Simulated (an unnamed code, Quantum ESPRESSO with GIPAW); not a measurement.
## MgF2 (Sellaite): from the crystal structure to its NMR spectrum

Aim: the magnetic shielding tensor of every site in MgF2 (Sellaite) and the field gradients at its nuclei.

What was measured: 19F isotropic shift -197.3 ppm, 25Mg quadrupolar coupling 3.51 MHz and 25Mg asymmetry η_Q 0.32, in “NMR parameters in alkali, alkaline earth and rare earth fluorides from first principle calculations” (2011; arXiv:1105.1645). Shifts are on the scales named with the reference lines below. Signs of C_Q are not measured. The 25Mg shift is -4 ppm against aqueous Mg2+, in “NMR parameters in alkali, alkaline earth and rare earth fluorides from first principle calculations” (2011; arXiv:1105.1645).

Main program and level: Quantum ESPRESSO with GIPAW 8.0dev (patched build); DFT, PBE, plane-wave PAW (pslibrary 1.0.0 recipes), scalar-relativistic, GIPAW; a patched development version of the program.

Most raw output is cut from this account.

**1. The starting structure**

The structure is tetragonal, space group P4_2/mnm (No. 136). The conventional cell has a = 4.698 Å, b = 4.698 Å, c = 3.093 Å, α = 90.00°, β = 90.00°, γ = 90.00°. Nearest to Mg lie 6 F at 2.02 Å. F has 3 Mg at 2.02 Å nearest. Farther neighbours and most contacts between anions are not listed.

The cell is an entry of the Crystallography Open Database.

This structure had its atoms and cell relaxed beforehand (DFT, PBE, plane-wave PAW, default files (PAW set soft_2), scalar-relativistic, the unnamed code), starting from the database entry, since shieldings follow bond lengths closely.

**2. The SCF step**

GIPAW is a response on top of the ground state, so the wavefunctions come first. Their errors pass straight into the induced current, hence the tight threshold. No empty states are asked for: the response is solved without them. The mesh has a spacing of 0.34 Å⁻¹ at most. The PAW files were made with ld1.x from the pslibrary 1.0.0 recipes, with GIPAW reconstruction switched on.

File scf.in:

```
&control
  calculation = 'scf'
  prefix = 'x'
  outdir = './tmp/'
  pseudo_dir = './'
/
&system
  ibrav = 0
  nat = 6
  ntyp = 2
  ecutwfc = 65
  ecutrho = 390
  nbnd = 24
/
&electrons
  conv_thr = 1.0d-10
  mixing_beta = 0.7
  electron_maxstep = 100
/
ATOMIC_SPECIES
  Mg 24.305 Mg.pbe-spnl-kjpaw_psl.1.0.0-gipaw.UPF
  F 18.998 F.pbe-n-kjpaw_psl.1.0.0-gipaw.UPF
CELL_PARAMETERS angstrom
  4.69818647 -0.00000000 0.00000000
  -0.00000000 4.69818647 0.00000000
  0.00000000 0.00000000 3.09281390
ATOMIC_POSITIONS crystal
  Mg 0.50000000 0.50000000 0.50000000
  Mg 0.00000000 0.00000000 0.00000000
  F 0.80356886 0.19643114 0.50000000
  F 0.69643114 0.69643114 0.00000000
  F 0.19643114 0.80356886 0.50000000
  F 0.30356886 0.30356886 0.00000000
K_POINTS automatic
  4 4 6 1 1 1
```

Command:

```
$ mpirun -np 2 pw.x -nk 2 -in scf.in > scf.out
```

It converged in 9 cycles to an estimated accuracy of 5e-11 Ry, on 9 irreducible k-points.

**3. GIPAW: job nmr**

A uniform field breaks periodicity, so gipaw.x applies it as a wave of small q and takes the limit. It solves for the first-order states, builds the induced current and gets the field at each nucleus by Biot–Savart; the PAW spheres add what the smooth waves miss near the nuclei. pawproj makes the reconstruction use the PAW data sets' own projectors.

File nmr.in:

```
&inputgipaw
  job = 'nmr'
  prefix = 'x'
  tmp_dir = './tmp/'
  restart_mode = 'from_scratch'
  verbosity = 'low'
  q_gipaw = 0.01
  spline_ps = .true.
  conv_threshold = 1.0d-14
  use_nmr_macroscopic_shape = .true.
  pawproj(1) = .true.
  pawproj(2) = .true.
/
```

Command:

```
$ mpirun -np 2 gipaw.x -in nmr.in > nmr.out
```

The f-sum rule is met to 0.0031 of 36.9 (0.008 %). Converged shieldings require that this miss be small, but a small miss does not prove them.

From the symmetric part of each tensor, with principal values σ11 ≤ σ22 ≤ σ33: σ_iso is their mean, the span is σ33 − σ11 and the skew 3(σ_iso − σ22)/span. (gipaw.x prints an anisotropy in another convention.)

| site | atom no. | atoms in cell | σ_iso (ppm) | span (ppm) | skew |
| --- | --- | --- | --- | --- | --- |
| Mg | 1 | 2 | 567.7 | 14.1 | 0.00 |
| F | 3 | 4 | 358.0 | 38.1 | 0.10 |

The printed totals hold a macroscopic shape term of 8.3 ppm, which is taken off the shieldings here and below (some reference lines add a sphere's term back, as they say). It is the term of a spherical sample, from the valence susceptibility, a rough estimate, since the susceptibility converges slowly and lacks part of the PAW terms. Differences within the crystal don't depend on it, but shieldings of different compounds can't be compared to better than a few ppm without it.

In this run the largest span is that of F (site symmetry m2m), with principal values 339.6, 356.7 and 377.7 ppm.

**4. Field gradients**

25Mg has a quadrupole moment, which couples to the field gradient and broadens the lines. The gradient is a property of the ground-state density and needs no response; it is taken from a second code that counts the whole PAW charge. C_Q = eQV_zz/h, with Q = 0.1994 barn for 25Mg.

This step: DFT, PBE, plane-wave PAW, default files (PAW set soft_2), scalar-relativistic, field gradients (unnamed code), on the same atoms.

File input.yaml:

```yaml
crystal:
  lattice:
    - [4.6981864728, 0.0, 0.0]
    - [0.0, 4.6981864728, 0.0]
    - [0.0, 0.0, 3.0928139029]
  atoms:
    - { symbol: Mg, position: [0.5, 0.5, 0.5] }
    - { symbol: Mg, position: [0.0, 0.0, 0.0] }
    - { symbol: F, position: [0.803568858, 0.196431142, 0.5] }
    - { symbol: F, position: [0.696431142, 0.696431142, 0.0] }
    - { symbol: F, position: [0.196431142, 0.803568858, 0.5] }
    - { symbol: F, position: [0.303568858, 0.303568858, 0.0] }
kpoints:
  mp_grid: { grid: [4, 4, 6] }
scf:
  occupations: { method: fixed }
hamiltonian:
  xc: pbe
output:
  forces: false
  stress: false
  efg: { quadrupole_moments_barn: { Mg: 0.1994 } }
```

Command:

```
$ dft run input.yaml --threads 2 --pin off --max-ram 4096MiB --backend cpu --events-out ev --progress --plain --runs-dir out
```

The job ended after 0.98 s (2 threads; peak memory 0.33 GiB).

gipaw.x (job efg) gives them too; on PAW files it lacks the augmentation charge of neighbouring atoms. V_zz in 10²¹ V/m²:

| site | unnamed code | gipaw.x | η_Q, first | η_Q, second |
| --- | --- | --- | --- | --- |
| Mg | 0.649 | 0.344 | 0.53 | 0.68 |
| F | -5.144 | -6.779 | 0.36 | 0.45 |

Among gradients over 0.05 the ratio is farthest from one on Mg, by 47 %; the first column is used below.

Among nuclei of half-integer spin the second-order effect is largest for 25Mg on Mg (spin 5/2, C_Q 3.13 MHz): at 9.4 T it moves the centre of gravity of the MAS line by -107 ppm from δ_iso, and by a quarter of that at twice the field, by δ_Q = −(3/40)(C_Q/ν0)²(1 + η²/3)[I(I+1) − 3/4]/[I²(2I−1)²] × 10⁶ ppm with ν0 = 24.5 MHz.

**5. Sites, surroundings and shifts**

Spectra are read against a reference compound, and shifts rise as shieldings fall. A slope other than one corrects for the functional's tendency to overstate or understate differences of shielding.

Reference lines, from the same functional and files: 19F: δ = (115.7 − σ) / 1.171, zero at CFCl3, fitted to 6 measured values, from BaF2, CdF2, KF, LiF, NaF and ZnF2, with a scatter of 6.5 ppm r.m.s. (this compound left out) (CaF2 fall off this line, as semilocal functionals put their cations' empty d or f shells too low, and are left out), on σ without the shape term. Kinds of site that fitted badly were split off after the misses were seen, so the scatter is that of the points kept.

Covalently bonded atoms count as neighbours within 1.18 times the sum of their radii. Otherwise a cation's neighbours lie within 1.2 times its shortest bond (1.3 for large cations, each anion's radius taken off where they differ), and an anion's are the cations that count it.

| site | atom no. | atoms in cell | surroundings | bonds (Å) | δ_iso (ppm) | C_Q (MHz) | η_Q |
| --- | --- | --- | --- | --- | --- | --- | --- |
| Mg | 1 | 2 | MgF6 | 2.02 to 2.02 | - | 3.13 | 0.53 |
| F | 3 | 4 | bound to Mg3 | 2.02 to 2.02 | -206.9 | - | - |

Simulated spectrum, 19F MAS at 62.5 kHz, 11.7 T (468.9 MHz), lines broadened by 2 ppm; rigid lattice, with dipolar and J couplings left out: a single narrow line at -206.9 ppm.

Simulated spectrum: 25Mg static powder, 23.5 T (61.3 MHz), central transition to second order, lines broadened by 3 ppm; the axis counts ppm from the isotropic position of Mg, as −Δσ; rigid lattice, with dipolar and J couplings and satellite transitions left out.

| offset (ppm) | intensity |
| --- | --- |
| 57.3 | 0.00 |
| 52.5 | 0.00 |
| 47.8 | 0.00 |
| 43.0 | 0.02 |
| 38.6 | 0.27 |
| 33.9 | 0.32 |
| 29.1 | 0.34 |
| 24.7 | 0.38 |
| 19.9 | 0.44 |
| 15.2 | 0.61 |
| 11.9 | 1.00 |
| 10.8 | 0.95 |
| 6.0 | 0.76 |
| 1.3 | 0.70 |
| -3.5 | 0.67 |
| -7.9 | 0.68 |
| -12.7 | 0.71 |
| -17.4 | 0.81 |
| -20.3 | 0.97 |
| -21.8 | 0.91 |
| -26.6 | 0.69 |
| -31.3 | 0.60 |
| -35.7 | 0.55 |
| -40.5 | 0.50 |
| -45.2 | 0.47 |
| -50.0 | 0.44 |
| -54.4 | 0.42 |
| -59.2 | 0.40 |
| -63.9 | 0.38 |
| -68.3 | 0.37 |
| -73.1 | 0.35 |
| -77.8 | 0.29 |
| -82.2 | 0.02 |
| -87.0 | 0.00 |
| -91.8 | 0.00 |
| -96.2 | 0.00 |

Most prominent maxima (ppm: height): 11.9: 1.00, -20.3: 0.97.

**6. Result**

Each row names what was changed: the structure as given shows what the relaxation did; another mesh tests the sampling of the zone; GIPAW's default projectors test the reconstruction; another cutoff tests the basis.

Changes of σ_iso (ppm) against the run above (PBE, cutoffs 65 and 390 Ry, mesh 4×4×6).

| run | f-sum miss | Mg | F |
| --- | --- | --- | --- |
| structure as given | 0.0032 | -5.4 | -3.1 |
| mesh 3×3×4 (coarse on purpose) | 0.0063 | +0.2 | +1.2 |
| GIPAW's own projectors | 0.0031 | +2.3 | -0.5 |
| cutoffs 80 and 480 Ry | 0.0050 | -0.6 | -0.4 |

The largest move is -5.4 ppm, on Mg, from structure as given.

**7. A bad input**

For contrast, the same job on a spoilt input.

Edit scf.in of step 2 so:

```diff
@@ -10,4 +10,4 @@
   ntyp = 2
-  ecutwfc = 65
-  ecutrho = 390
+  ecutwfc = 35
+  ecutrho = 140
   nbnd = 24
```

Command:

```
$ mpirun -np 2 pw.x -nk 2 -in scf.in > scf.out
```

This SCF reached its threshold; then the response:

nmr.in is that of step 3.

Command:

```
$ mpirun -np 2 gipaw.x -in nmr.in > nmr.out
```

The run ends without an error, but the fault (a lowered wave cutoff with a density cutoff of only 4 times it) moves σ_iso of Mg by -35.4 ppm (both without the shape term); the f-sum rule is missed by 0.93 electrons. Its numbers are not to be used. The smooth density needs four times the wave cutoff, and augmentation charges more.

**8. Against experiment**

| quantity | site | measured | calculated | difference |
| --- | --- | --- | --- | --- |
| 19F isotropic shift (ppm) | F | -197.3 | -206.9 | -9.6 |
| 25Mg quadrupolar coupling (MHz) | Mg | 3.51 | 3.13 | -0.38 |
| 25Mg asymmetry η_Q () | Mg | 0.32 | 0.53 | +0.21 |

Without a fitted line the measured shift still tests the calculation: for an exact theory σ + δ is one number for all compounds of a nucleus, up to the shape term, which is left out of σ and differs by some ppm between compounds.

| nucleus, site | σ_iso (ppm) | measured δ (ppm) | σ + δ (ppm) | σ + δ of other compounds, same level |
| --- | --- | --- | --- | --- |
| 25Mg, Mg | 567.7 | -4 | 563.7 | MgO 556.4 |

**9. What came out**

```yaml
19f_shift: -206.9 ppm
25mg_shielding_without_shape_term: 567.7 ppm
25mg_size_of_c_q: 3.13 MHz
```

What this shows: 19F has one site (bound to Mg3), with isotropic shift -206.9 ppm. For 25Mg, σ + δ is 563.7 ppm here and 556.4 ppm in MgO: with that reference and slope one the shift would be off by -7.3 ppm. Verdict on the shifts: 19F good, missed by 9.7 ppm at most, 1.5 times the scatter of its line. The couplings are off by up to 10.9 %. The cause was not traced; the calculation is for static atoms, and field gradients are sensitive to small errors of the structure. Going to cutoffs 80 and 480 Ry changes no isotropic shielding by more than 0.59 ppm, so the main run is converged in that respect. A finer mesh was not carried through on these files. The run with mesh 3×3×4 is off by 1.2 ppm on F. This build of gipaw.x prints that it is not audited and that its numbers are no references by themselves. It also reports spline_ps as false although the input sets it; why was not traced.

[Logs are printed without paths, hosts, clocks, repeated set-up lines and the standing remarks that a program may print on its own settings, such as how far it seeks lower states.]

[Hosts, paths, dates, database ids (printed as entryN), source tags and the programs' standing remarks are cut or masked in the printed files.]

[Where no reference line passes its bar on scatter, no shift is given, so a measured shift of this compound may stand uncompared.]
